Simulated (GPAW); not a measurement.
## Quasiparticle gap of RbH (Fm-3m) in GPAW

Aim: the G0W0 gap of RbH (Fm-3m) on LDA, step by step.

Program: GPAW 26.7.0. Level of theory: LDA and many-body steps on it, plane waves. Results are calculated unless marked as measured.

The database entry behind the starting cell differs from later determinations by our own check (0.1 to 0.3 % short, probably kX units), so it need not match the best structure at ambient conditions.

## Step 1: The starting structure

The structure is cubic, space group Fm-3m (No. 225). Conventional cell: a = 6.037 Å, b = 6.037 Å, c = 6.037 Å, α = 90.00°, β = 90.00°, γ = 90.00°. Nearest to Rb lie 6 H at 3.02 Å. H has 6 Rb at 3.02 Å nearest. Farther neighbours are not listed.

Structure file:

```cif
data_structure
_symmetry_space_group_name_H-M 'P 1'
_symmetry_Int_Tables_number 1
_cell_length_a 4.2688
_cell_length_b 4.2688
_cell_length_c 4.2688
_cell_angle_alpha 60.000
_cell_angle_beta 60.000
_cell_angle_gamma 60.000
_cell_volume 55.01
loop_
_atom_site_label
_atom_site_type_symbol
_atom_site_fract_x
_atom_site_fract_y
_atom_site_fract_z
_atom_site_occupancy
Rb1 Rb 0.00000 0.00000 0.00000 1
H2 H 0.50000 0.50000 0.50000 1
```

The cell and positions come from the Crystallography Open Database and are kept as given unless a step says otherwise.

## Step 2: Ground state

This step: GPAW 26.7.0; DFT, LDA, plane waves, PAW.

The ground-state density comes first.

The input, run.py:

```python
import json
import numpy as np
from gpaw.mpi import world
from ase import Atoms
from gpaw import GPAW, PW, FermiDirac

atoms = Atoms(['Rb', 'H'],
    cell=[[0.0000000000, 3.0185000000, 3.0185000000],
      [3.0185000000, 0.0000000000, 3.0185000000],
      [3.0185000000, 3.0185000000, 0.0000000000]],
    scaled_positions=[[0.0000000000, 0.0000000000, 0.0000000000],
      [0.5000000000, 0.5000000000, 0.5000000000]],
    pbc=(True, True, True))
calc = GPAW(mode=PW(600),
    xc='LDA',
    kpts={'size': (8, 8, 8), 'gamma': True},
    occupations=FermiDirac(0.001),
    nbands=-7,
    convergence={'density': 1e-6, 'bands': -3},
    maxiter=100,
    txt='gs.txt')
atoms.calc = calc
res = {'energy': atoms.get_potential_energy()}
kpts = calc.get_ibz_k_points()
res['kpts'] = kpts
res['eigenvalues'] = [calc.get_eigenvalues(kpt=k) for k in range(len(kpts))]
res['n_electrons'] = calc.get_number_of_electrons()
calc.write('gs.gpw')

if world.rank == 0:
    with open('result.json', 'w') as f:
        json.dump(res, f, default=lambda x: x.tolist())
```

Command:

```bash
$ mpirun -n 4 gpaw python run.py
```

Numbers of over 12 decimals in the logs are rounded to 6 here.

What it wrote:

```text
__  _  _
 | _ |_)|_||  |
 |__||  | ||/\| - 26.7.0

Input parameters:
  mode=PW(ecut=600.0),
  convergence={'density': 1e-06, 'bands': -3},
  kpts=MonkhorstPack(size=(8, 8, 8), gamma=True),
  maxiter=100,
  nbands=-7,
  occupations=Occupations(name='fermi-dirac', width=0.001, fixmagmom=False),
  xc=XC(name='LDA')
  [... matrices ...]
Diagonalizing LCAO Hamiltonian
Converting LCAO to pw mode

                H

       Rb

Atoms  # Å, Bohr magnetons
|   | symbol |        x |        y |        z |    initial magnetic moments |
| 0 |     Rb | 0.000000 | 0.000000 | 0.000000 | ( 0.0000,  0.0000,  0.0000) |
| 1 |      H | 3.018500 | 3.018500 | 3.018500 | ( 0.0000,  0.0000,  0.0000) |

Unit cell  # Å
| periodic |        x |        y |        z |  lengths |    angles |
|      yes | 0.000000 | 3.018500 | 3.018500 | 4.268804 | 60.000000 |
|      yes | 3.018500 | 0.000000 | 3.018500 | 4.268804 | 60.000000 |
|      yes | 3.018500 | 3.018500 | 0.000000 | 4.268804 | 60.000000 |

Number of symmetries: 48
Symmetry operations  # r_c * U_cc + t_c -> r_c
|    | kind |            matrix            |
|  0 |  σ   |  1, 0, 0,  1, 0,-1,  1,-1, 0 |
|  1 |  C2  |  1, 0, 0,  1,-1, 0,  1, 0,-1 |
|  2 |  E   |  1, 0, 0,  0, 1, 0,  0, 0, 1 |
|  3 |  σ   |  1, 0, 0,  0, 0, 1,  0, 1, 0 |
|  4 |  C4  |  1, 0,-1,  1, 0, 0,  1,-1, 0 |
|  5 |  S6  |  1, 0,-1,  1,-1, 0,  1, 0, 0 |
|  6 |  σ   |  1, 0,-1,  0, 1,-1,  0, 0,-1 |
|  7 |  C3  |  1, 0,-1,  0, 0,-1,  0, 1,-1 |
|  8 |  S6  |  1,-1, 0,  1, 0, 0,  1, 0,-1 |
|  9 |  C4  |  1,-1, 0,  1, 0,-1,  1, 0, 0 |
| 10 |  C3  |  1,-1, 0,  0,-1, 1,  0,-1, 0 |
| 11 |  σ   |  1,-1, 0,  0,-1, 0,  0,-1, 1 |
| 12 |  σ   |  0, 1, 0,  1, 0, 0,  0, 0, 1 |
| 13 |  C4  |  0, 1, 0,  0, 1,-1, -1, 1, 0 |
| 14 |  C3  |  0, 1, 0,  0, 0, 1,  1, 0, 0 |
| 15 |  S6  |  0, 1, 0, -1, 1, 0,  0, 1,-1 |
| 16 |  C2  |  0, 1,-1,  1, 0,-1,  0, 0,-1 |
| 17 |  σ   |  0, 1,-1,  0, 1, 0, -1, 1, 0 |
| 18 |  S4  |  0, 1,-1,  0, 0,-1,  1, 0,-1 |
| 19 |  C4  |  0, 1,-1, -1, 1, 0,  0, 1, 0 |
| 20 |  C3  |  0, 0, 1,  1, 0, 0,  0, 1, 0 |
| 21 |  σ   |  0, 0, 1,  0, 1, 0,  1, 0, 0 |
| 22 |  S6  |  0, 0, 1,  0,-1, 1, -1, 0, 1 |
| 23 |  C4  |  0, 0, 1, -1, 0, 1,  0,-1, 1 |
| 24 |  S4  |  0, 0,-1,  1, 0,-1,  0, 1,-1 |
| 25 |  C3  |  0, 0,-1,  0, 1,-1,  1, 0,-1 |
| 26 |  C2  |  0, 0,-1,  0,-1, 0, -1, 0, 0 |
| 27 |  S6  |  0, 0,-1, -1, 0, 0,  0,-1, 0 |
| 28 |  S4  |  0,-1, 1,  1,-1, 0,  0,-1, 0 |
| 29 |  C4  |  0,-1, 1,  0, 0, 1, -1, 0, 1 |
| 30 |  C2  |  0,-1, 1,  0,-1, 0,  1,-1, 0 |
| 31 |  σ   |  0,-1, 1, -1, 0, 1,  0, 0, 1 |
| 32 |  C3  |  0,-1, 0,  1,-1, 0,  0,-1, 1 |
| 33 |  S6  |  0,-1, 0,  0, 0,-1, -1, 0, 0 |
| 34 |  S4  |  0,-1, 0,  0,-1, 1,  1,-1, 0 |
| 35 |  C2  |  0,-1, 0, -1, 0, 0,  0, 0,-1 |
| 36 |  C2  | -1, 1, 0,  0, 1, 0,  0, 1,-1 |
| 37 |  S6  | -1, 1, 0,  0, 1,-1,  0, 1, 0 |
| 38 |  S4  | -1, 1, 0, -1, 0, 1, -1, 0, 0 |
| 39 |  C3  | -1, 1, 0, -1, 0, 0, -1, 0, 1 |
| 40 |  S6  | -1, 0, 1,  0, 0, 1,  0,-1, 1 |
| 41 |  C2  | -1, 0, 1,  0,-1, 1,  0, 0, 1 |
| 42 |  C3  | -1, 0, 1, -1, 1, 0, -1, 0, 0 |
| 43 |  S4  | -1, 0, 1, -1, 0, 0, -1, 1, 0 |
| 44 |  C2  | -1, 0, 0,  0, 0,-1,  0,-1, 0 |
| 45 |  i   | -1, 0, 0,  0,-1, 0,  0, 0,-1 |
| 46 |  σ   | -1, 0, 0, -1, 1, 0, -1, 0, 1 |
| 47 |  C2  | -1, 0, 0, -1, 0, 1, -1, 1, 0 |

BZ-sampling:
  Number of BZ points: 512
  Number of IBZ points: 29

  Monkhorst-Pack size: [8, 8, 8]
  Monkhorst-Pack shift: [0.0625, 0.0625, 0.0625]

K-points  # in reciprocal-cell coordinates
|     |                                coordinates |     weight |
|   0 | (  0.00000000,   0.00000000,   0.00000000) | 0.00195312 |
|   1 | (  0.12500000,   0.12500000,   0.00000000) | 0.01171875 |
|   2 | (  0.12500000,   0.12500000,   0.12500000) | 0.01562500 |
|   3 | (  0.25000000,   0.12500000,   0.12500000) | 0.02343750 |
|   4 | (  0.25000000,   0.25000000,   0.00000000) | 0.01171875 |
|   5 | (  0.25000000,   0.25000000,   0.12500000) | 0.04687500 |
|   6 | (  0.25000000,   0.25000000,   0.25000000) | 0.01562500 |
|   7 | (  0.37500000,   0.25000000,  -0.37500000) | 0.04687500 |
|   8 | (  0.37500000,   0.25000000,   0.12500000) | 0.04687500 |
|   9 | (  0.37500000,   0.25000000,   0.25000000) | 0.04687500 |
| ... |                                            |            |
|  28 | (  0.50000000,   0.50000000,   0.50000000) | 0.00781250 |

Plane wave coefficients: 1856
Cutoff: 600.0 eV

Spin-components: 1 (collinear spins)
Bands:           12
Projectors:      8
Spin-degeneracy: 2
Datatype:        complex128

  Storage: CPU
  Wave functions: 10_228_416 bytes (2_557_104 per core)
  Projectors: 16_194_992 bytes (4_048_748 per core)
  [... matrices ...]
Parallelization:
  kpt:    4
  domain: 1
  band:   1

Density:
  Valence electrons: 10.0
  Components: 1
  Grid points: [25 25 25]
  Charge: 0.0  # |e|

Potential:
  Grid points: [25 25 25]

species:
  Rb:
    name:    Rubidium
    Z:       37.0
    valence: 9
    core:    28
    charge:  0.0  # [|e|]
    compensation charges:
      type: gauss
      rc: 0.38  # [Å]
      lmax: 2
    cutoffs:
      filter: 2.43  # [Å]
      core: 1.99  # [Å]
    projectors
    | kind |    occ | energy [eV] | rcut [Å] |
    |   4s |  2.000 |     -31.956 |    1.376 |
    |   5s |  1.000 |      -2.362 |    1.376 |
    |   4p |  6.000 |     -16.035 |    1.270 |
    |    p |        |      11.177 |    1.270 |
    |    d |        |       0.000 |    1.217 |

    Using partial waves for Rb as LCAO basis

  H:
    name:    Hydrogen
    Z:       1.0
    valence: 1
    core:    0
    charge:  0.0  # [|e|]
    compensation charges:
      type: gauss
      rc: 0.15  # [Å]
      lmax: 2
    cutoffs:
      filter: 0.85  # [Å]
      core: 0.53  # [Å]
    projectors
    | kind |    occ | energy [eV] | rcut [Å] |
    |   1s |  1.000 |      -6.353 |    0.476 |
    |    s |        |      20.858 |    0.476 |
    |    p |        |       0.000 |    0.476 |

    Using partial waves for H as LCAO basis

Reference energy: -81018.885669  # eV

eigensolver:
  PPCG
  Converge bands: -3
  niter=2

density mixing:
  MSR1-Mixer
  Pratt-step length: 0.05
  Maximum mixing coefficient: 0.75
  Old densities: 10
  SVD Regularization: 0.005
  Good broyden scale: 1.0
  Trust region scale: 1.0
  Backstep threshold: 4.0
  History deletion threshold: 6.0
  Fourier metric: weight=20.0, sigma=0.015

occupation numbers:
  Fermi-Dirac:
    width: 0.0010  # eV

poisson solver:
  ecut: 4800.0  # eV

xc functional:
  name: None

Initialization done in: 0.790 s

convergence criteria:
- Maximum integral of absolute [dens]ity change: 1e-06 electrons / valence electron
- Maximum [total energy] change in last 3 cyles: 0.0005 eV / valence electron
- Maximum integral of absolute [eigenst]ate change: 4e-08 eV^2 / valence electron
maximum number of iterations: 100

SCF iterations
|iter     |     time |      energy | eigst |  dens |
|iter:   1|  |   -5.762144 | +2.03 |       |
|iter:   2|  |   -5.616579 | +0.72 | -0.95 |
|iter:   3|  |   -4.913171 | -0.32 | -0.98 |
|iter:   4|  |   -4.913176 | -1.16 | -1.64 |
|iter:   5|  |   -4.914362c| -3.10 | -1.96 |
|iter:   6|  |   -4.914382c| -4.50 | -2.96 |
|iter:   7|  |   -4.914382c| -6.21 | -3.75 |
|iter:   8|  |   -4.914382c| -7.12 | -4.34 |
|iter:   9|  |   -4.914382c| -7.90c| -5.54 |
|iter:  10|  |   -4.914382c| -8.52c| -5.97 |
|iter:  11|  |   -4.914382c| -8.91c| -7.26c|

Converged in 11 steps
SCF loop duration: 2.351 s (0.214 s/step)
Energy contributions relative to reference atoms: (reference = -81018.885669)
  [... matrices ...]
Energy contributions:
  Kinetic:           3.531277
  Coulomb:          -3.426435
  Zero:             -0.029321
  External:          0.000000
  Xc:               -4.989903
  Entropy:          -0.000000
  Spinorbit:         0.000000
  ----------------------------
  Free energy:      -4.914382
  Extrapolated:     -4.914382

dipole moment: (-22.969281, -22.969281, -22.969281)  # |e|*Ang

Fermi level: 1.280
Eigenvalues  # (at kpt = [0.000, 0.000, 0.000])
| band index |      eig [eV] | occ [0-2] |
|          0 |       -25.454 |     2.000 |
|          1 |        -9.357 |     2.000 |
|          2 |        -9.357 |     2.000 |
|          3 |        -9.357 |     2.000 |
|          4 |        -1.337 |     2.000 |
|          5 |         7.209 |     0.000 |
|          6 |         7.258 |     0.000 |
|          7 |         7.258 |     0.000 |
|          8 |         7.258 |     0.000 |
|          9 |         9.128 |     0.000 |
|         10 |         9.128 |     0.000 |
|         11 |        11.205 |     0.000 |

Gap: 2.536 eV
Transition (v -> c):
  (s=0, k=28, n=4, [0.50, 0.50, 0.50]) -> (s=0, k=28, n=5, [0.50, 0.50, 0.50])
No difference between direct/indirect transitions
# Writing to gs.gpw (mode='')
  [... matrices ...]
```

Run time: 4.6 s. Hardware: 4 MPI ranks of Arm Neoverse V2, shared host; peak memory 0.62 GiB.

Numbers from this step:

```
total energy               : -4.914 eV
gap                        : 2.536 eV
k of the valence top       : 0.5, 0.5, 0.5
k of the conduction bottom : 0.5, 0.5, 0.5
least direct gap           : 2.536 eV
```

The gap is direct, at (0.500, 0.500, 0.500).

## Step 3: Empty states on the mesh, 4×4×4 mesh, 503 bands

The sums over transitions need many empty states on a uniform mesh; this step solves for them.

The input, run.py:

```python
import json
import numpy as np
from gpaw.mpi import world
from gpaw import GPAW

calc = GPAW('gs.gpw').fixed_density(kpts={'size': (4, 4, 4), 'gamma': True},
    parallel={'domain': 1, 'band': 1},
    txt='nscf.txt')
calc.diagonalize_full_hamiltonian(nbands=503)
calc.write('full.gpw', mode='all')
res = {}
kpts = calc.get_ibz_k_points()
res['kpts'] = kpts
res['eigenvalues'] = [calc.get_eigenvalues(kpt=k) for k in range(len(kpts))]
res['n_electrons'] = calc.get_number_of_electrons()

if world.rank == 0:
    with open('result.json', 'w') as f:
        json.dump(res, f, default=lambda x: x.tolist())
```

Command:

```bash
$ mpirun -n 4 gpaw python run.py
```

What it wrote:

```text
Diagonalizing LCAO Hamiltonian
Converting LCAO to pw mode
convergence criteria:
- Maximum integral of absolute [eigenst]ate change: 4e-08 eV^2 / valence electron
maximum number of iterations: 100

SCF iterations
|iter     |     time |      energy | eigst |  dens |
|iter:   1|  |             | +1.94 |       |
|iter:   2|  |             | +0.61 |       |
|iter:   3|  |             | -0.12 |       |
[...]
|iter:   7|  |             | -5.32 |       |
|iter:   8|  |             | -6.66 |       |
|iter:   9|  |             | -7.94c|       |
SCF steps: 9
  __  _  _
 | _ |_)|_||  |
 |__||  | ||/\| - 26.7.0

Input parameters:
  mode=PW(ecut=600.0),
  convergence={'density': 1e-06, 'bands': -3},
  gpts=array([25, 25, 25]),
  kpts=MonkhorstPack(size=(4, 4, 4), gamma=True),
  maxiter=100,
  nbands=12,
  occupations=Occupations(name='fermi-dirac', width=0.001, fixmagmom=False),
  parallel={'domain': 1, 'band': 1},
  xc=XC(name='LDA')
Matrix size: 1837x1837
# Writing to full.gpw (mode='all')
  [... matrices ...]

timing:  # [seconds]
  Total: 11.704  # ━━━━━━━━━━━━━━━━━━━━━━━━━━━━━━━━━━━━━━━━━━━━━━━━━━━━━━━━━━
```

It took 14 s on 4 MPI ranks; peak memory 1.7 GiB; 58 s of CPU time.

This step gave:

```yaml
gap: 2.536 eV
k_of_the_valence_top: 0.5, 0.5, 0.5
k_of_the_conduction_bottom: 0.5, 0.5, 0.5
least_direct_gap: 2.536 eV
k_points_computed: 8
lowest_point_of_the_top_converged_band_above_the_valence_top: 238.6362 eV
```

On this mesh the gap is 2.536 eV.

## Step 4: Screening and self-energy, 4×4×4 mesh, 229 bands, screening to 150 eV

Now the one-shot GW correction: screening in the RPA, then the self-energy of the levels asked for.

This step: G0W0 on LDA, plane waves, PAW.

The input, run.py:

```python
import json
import numpy as np
from gpaw.mpi import world
from gpaw.response.g0w0 import G0W0

gw = G0W0('full.gpw',
    filename='gw',
    kpts=[0, 7],
    bands=(3, 7),
    ecut=150,
    nbands=229,
    integrate_gamma='WS',
    ppa=True)
gw.calculate()
res = {mode: {k: v for k, v in r.items() if k != 'sigma_eskwn'}
       for mode, r in gw.all_results.items()}

if world.rank == 0:
    with open('result.json', 'w') as f:
        json.dump(res, f, default=lambda x: x.tolist())
```

Command:

```bash
$ mpirun -n 4 gpaw python run.py
```

What it wrote:

```text
Using integrator: PointIntegrator
FrequencyGridDescriptor(from 0.000+0.000j to 0.000+27.211j eV, 2 points)
Nonperiodic BCs:  [False False False]
Using integrator: PointIntegrator
FrequencyGridDescriptor(from 0.000+0.000j to 0.000+27.211j eV, 2 points)
Nonperiodic BCs:  [False False False]
  ___  _ _ _
 |   || | | |
 | | || | | |
 |__ ||_____|
 |___|

BZ k-points: Symmetries present (total): 48

  [... matrices ...]
64 k-points: 4 x 4 x 4 Monkhorst-Pack grid + [1/8,1/8,1/8]
8 k-points in the irreducible part of the Brillouin zone
       k-points in crystal coordinates                weights
   0:     0.00000000    0.00000000    0.00000000          1/64
   1:     0.25000000    0.25000000    0.00000000          6/64
   2:     0.25000000    0.25000000    0.25000000          8/64
   3:     0.50000000    0.25000000   -0.25000000          6/64
   4:     0.50000000    0.25000000    0.25000000         12/64
   5:     0.50000000    0.50000000    0.00000000          3/64
   6:     0.50000000    0.50000000    0.25000000         24/64
   7:     0.50000000    0.50000000    0.50000000          4/64

Distributing spins, k-points and bands (1 x 2 x 4) over 4 processes
Number of blocks: 1

Quasi particle states:
k-points (IBZ indices): [0, 7]
Band range: (3, 7)
  [... matrices ...]
Computational parameters:
Plane wave cut-off: 150 eV
Number of bands: 229
Coulomb cutoff: None
Broadening: 0.1 eV

fxc modes: GW
Kernel: RPA
Using Godby-Needs plasmon-pole approximation:
  Fitting energy: i*E0, E0 = 1.000 Hartree
Summing all q:

Calculating screened Coulomb potential
No Coulomb truncation
FrequencyGridDescriptor(from 0.000+0.000j to 0.000+27.211j eV, 2 points)
Removing empty qpoint cache files...

Calculating chi0 body with:
    Ground state adapter containing:
    Number of spins: 1
    Number of kpoints: 64
    Number of irreducible kpoints: 8
    Number of completely occupied states: 5
    Number of partially occupied states: 5
    Occupied states memory: 1.192093 M / cpu

    Linear response parametrization:
    q_c: [0.0, 0.0, 0.0]
    Number of frequency points: 2
    Planewave cutoff: 150.0
    Number of bands: 229
    Number of planewaves: 259
    Broadening (eta): 1e-06
    comm.size: 4
    kncomm.size: 4
    blockcomm.size: 1

    Memory estimate of potentially large arrays:
        chi0_wGG: 2.047150 M / cpu
Integrating chi0 body.

Symmetries of q_c:
    Direct symmetries (Uq -> q): 48
    Indirect symmetries (TUq -> q): 0
In total 48 allowed symmetries.

  [... matrices ...]
8 groups of equivalent kpoints. 87.5% reduction.

Integral kind: response function
Integrating chi0 head and wings.

Symmetries of q_c:
    Direct symmetries (Uq -> q): 48
    Indirect symmetries (TUq -> q): 0
In total 48 allowed symmetries.

  [... matrices ...]
8 groups of equivalent kpoints. 87.5% reduction.

Integral kind: response function wings

Calculating chi0 body with:
    Ground state adapter containing:
    Number of spins: 1
    Number of kpoints: 64
    Number of irreducible kpoints: 8
    Number of completely occupied states: 5
    Number of partially occupied states: 5
    Occupied states memory: 1.192093 M / cpu

[... the further q-points ...]

Results:
f:      Occupation numbers
eps:     KS-eigenvalues [eV]
vxc:     KS vxc [eV]
exx:     Exact exchange [eV]
sigma:   Self-energies [eV]
dsigma:  Self-energy derivatives
Z:       Renormalization factors
qp:      QP-energies [eV]

k-point 0 (0): (0.000, 0.000, 0.000)                GW
band       f     eps     vxc     exx   sigma  dsigma       Z      qp
                                                                   GW
   3   1.000  -9.357 -19.559 -25.020   2.781  -0.258   0.795 -11.488
   4   1.000  -1.337  -8.793 -12.533   1.558  -0.266   0.790  -3.060
   5   0.000   7.209  -9.516  -4.962  -3.650  -0.235   0.810   7.941
   6   0.000   7.258  -9.256  -4.010  -3.531  -0.192   0.839   8.697

k-point 1 (7): (0.500, 0.500, 0.500)                GW
band       f     eps     vxc     exx   sigma  dsigma       Z      qp
                                                                   GW
   3   1.000  -9.416 -19.444 -24.911   2.783  -0.255   0.797 -11.555
   4   1.000   0.666 -10.611 -13.997   1.237  -0.253   0.798  -1.050
   5   0.000   3.202  -7.507  -3.417  -3.030  -0.177   0.850   4.102
   6   0.000   6.686  -9.068  -4.113  -3.360  -0.190   0.840   8.027
```

It took 63 s on 4 MPI ranks; peak memory 1.3 GiB.

Numbers from this step:

```
G0W0 gap on the points computed              : 5.152 eV
least direct G0W0 gap on the computed points : 5.152 eV
Z at the valence top                         : 0.7982
Z at the conduction bottom                   : 0.8499
starting gap on the mesh                     : 2.536 eV
k of the valence top                         : 0.5, 0.5, 0.5
k of the conduction bottom                   : 0.5, 0.5, 0.5
```

The gap on the mesh goes from 2.54 eV to 5.15 eV, a correction of +2.62 eV.

Limits: finite bands, cutoff and mesh; no spin-orbit coupling. v1 is the top filled band, c1 the lowest empty one. The levels before and after the correction (eV, zero at the valence-band top of each column):

|  | conduction bottom | valence top |
| --- | --- | --- |
| Kohn-Sham | 2.54 | 0.00 |
| G0W0 | 5.15 | 0.00 |

|  | level | energy (eV) |
| --- | --- | --- |
| Kohn-Sham | (0.5 0.5 0.5) v2 | -10.081 |
| Kohn-Sham | (0.5 0.5 0.5) v1 | 0.000 |
| Kohn-Sham | (0.5 0.5 0.5) c1 | 2.536 |
| Kohn-Sham | (0.5 0.5 0.5) c2 | 6.021 |
| G0W0 | (0.5 0.5 0.5) v2 | -10.505 |
| G0W0 | (0.5 0.5 0.5) v1 | 0.000 |
| G0W0 | (0.5 0.5 0.5) c1 | 5.152 |
| G0W0 | (0.5 0.5 0.5) c2 | 9.076 |

## Step 5: Where the time went

Times are wall times on 4 MPI ranks of Arm Neoverse V2, shared host, good to a factor of about two.

| step | time | share | memory (GiB) |
| --- | --- | --- | --- |
| ground state | 4.6 s | 6 % | 0.62 |
| empty states on the mesh | 14 s | 18 % | 1.7 |
| screening and self-energy | 63 s | 77 % | 1.3 |

## Step 6: Outcome

| Property | Result |
| --- | --- |
| LDA gap | 2.54 eV, direct |
| G0W0 gap on the mesh | 5.15 eV |
| GW settings | 4×4×4 mesh, 229 bands, screening to 150 eV, Godby-Needs plasmon pole |
| known limits | not at the basis limit; no spin-orbit coupling |

What this shows: G0W0 moves the gap on the mesh from 2.54 eV to 5.15 eV (+2.62 eV), with Z of 0.80 and 0.85 at the edges. Only 2 of the mesh's irreducible points were corrected, so a valley elsewhere could overtake. The dearest step here is «screening and self-energy». Bands and cutoff are finite, so the gap is not at the basis limit. The miss can reach some tenths of an eV and take either sign; the mesh is an error of its own. These stock PAW sets were not made for GW. In the G0W0 run levels were corrected at 2 k points alone, so a gap called «on the mesh» is the least over those, and an edge elsewhere would be missed. The many-body steps are scalar-relativistic: spin-orbit coupling is not in them.

[Paths, hosts, dates, memory and timing lines, banners, echoed tables and standing remarks are left out of the program output.]

[Logs are printed without paths, hosts, clocks, repeated set-up lines and the standing remarks that a program may print on its own settings, such as how far it seeks lower states.]

[Runs of the session that timed out or met a known fault of the program may be left out.]

[Hosts, paths, dates, database ids (printed as entryN), source tags and the programs' standing remarks are cut or masked in the printed files.]
